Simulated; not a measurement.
Records of electronic-structure calculations.

## BiTe (Fm-3m): phonons and vibrational spectra

The structure is cubic, space group Fm-3m (No. 225). The conventional cell has a = 6.394 Å, b = 6.394 Å, c = 6.394 Å, α = 90.00°, β = 90.00°, γ = 90.00°. Nearest to Bi lie 6 Te at 3.20 Å. Nearest to Te lie 6 Bi at 3.20 Å. Farther neighbours and most contacts between anions are not listed.

* method: DFT PBEsol, scalar-relativistic, plane waves, PAW; PAW set soft_1
* program: unnamed code
* settings of one run: cutoff 420 eV, 12×12×12 k-mesh, 4×4×4 q-mesh, Methfessel-Paxton occupations, smearing width 0.2 eV, PAW set soft 1
* cost: 4 runs, 8.6 min in all on 4 threads of Arm Neoverse V1, shared host (the runs of this entry)
* notes: The program’s warnings: eigensolver not converged and vibrations at or below zero. With no gap, or one that is small against the smearing, the frequencies hang on the k mesh and the smearing, most of all near Kohn anomalies. The phonon runs are without spin polarisation, although the cell has an odd electron count. Spin-orbit coupling is left out, which can matter for the heavy elements here. The PAW files were made for PBE and serve the other functionals too. A phonon run warned that its eigensolver left some bands unconverged in a pass. These are harmonic frequencies at zero temperature: anharmonic shifts, linewidths and thermal expansion are left out.
* space group after relaxation (within 0.01 Å): Fm-3m
* volume per atom: 32.7 Å³
* electronic character: no gap on this mesh
* highest optical mode at the zone centre (no LO-TO term): 98.5 cm⁻¹
* lowest optical zone-centre mode: 98.5 cm⁻¹
* lowest mode on the q mesh (acoustic modes at Γ apart): -22.9 cm⁻¹
* highest frequency on the path or at a solved wavevector: 111 cm⁻¹
* imaginary modes on the 4×4×4 q mesh: yes

Modes are clearly imaginary (beyond 10i cm⁻¹) at 1 of the 8 irreducible wavevectors, most at q = (0, -0.5, -0.5) (22.9i cm⁻¹), so this structure is not a minimum of the energy. The optical modes at Γ form one degenerate level at 99 cm⁻¹.

[Hosts, paths, dates, database ids (printed as entryN), source tags and the programs' standing remarks are cut or masked in the printed files.]
